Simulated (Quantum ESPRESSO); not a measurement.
# Cu3N: which shell does photoemission see at 21.2 and 150 eV? (PBEsol)

The valence band of Cu3N mixes several shells. Work out by hand which one leads the spectrum's area at each photon energy.

Filled states come from the projected DOS of Quantum ESPRESSO 7.5 (PBEsol, plane waves); cross sections σ and asymmetry parameters β are those of free atoms in a Dirac–Hartree–Slater calculation. A shell's area is states × σ × angular factor, which is 1 + β·P₂(cos θ) for linear light, with θ = 10° from the polarisation and P₂ = 0.955.

**At 21.2 eV** (states counted from 11.2 eV below the zero; other shells add 0.48 to the products' sum of 43):

```
shell  filled states a cell  cross section (Mb an electron)      β  angular factor  product  share by hand (%)  share in the simulated spectrum (%)
Cu 3d                 28.10                           0.796  -0.20            0.81       18                 42                                   42
 N 2p                  3.86                            3.08   1.11            2.06     24.5                 57                                   57
```

**At 150 eV** (states counted from 18.6 eV below the zero; other shells add 0.5 to the products' sum of 23.8):

| shell | filled states a cell | cross section (Mb an electron) | β | angular factor | product | share by hand (%) | share in the simulated spectrum (%) |
| --- | --- | --- | --- | --- | --- | --- | --- |
| Cu 3d | 28.21 | 0.438 | 0.89 | 1.85 | 22.9 | 96 | 96 |
| N 2p | 3.87 | 0.0534 | 1.40 | 2.34 | 0.483 | 2 | 2 |

N 2p leads at 21.2 eV and Cu 3d at 150 eV. Between the two energies σ of N 2p changes by a factor 0.017 and that of Cu 3d by 0.55, so their ratio moves 32-fold in favour of the second. The simulated spectrum uses the same rule on the energy-resolved DOS, so the two share columns agree within a few points.

The angular factor decides the lead at one of the energies. Only crystals where the two columns agree within 4 points and the lead is clear are worked in this form. Free-atom cross sections ignore the solid's final states, no escape depth or background enters, and the count of states a shell hangs on the projection.

Measured cost of this study's runs, whether or not they are used above (Cu3N, 4 atoms, k-mesh 8×8×8, cutoff 544.2 eV), all on 4 MPI ranks of Intel Xeon Platinum 8488C (Sapphire Rapids), shared host:

| program | run | level | wall time |
| --- | --- | --- | --- |
| Quantum ESPRESSO's pw.x | SCF | PBEsol, spin-polarised | 44 s |
| Quantum ESPRESSO's projwfc.x | projections | PBEsol | 3.2 s |

Each time is that of one step. Some steps read the files of earlier runs, which need not all be listed here.

[Logs are printed without paths, hosts, clocks, repeated set-up lines and the standing remarks that a program may print on its own settings, such as how far it seeks lower states.]
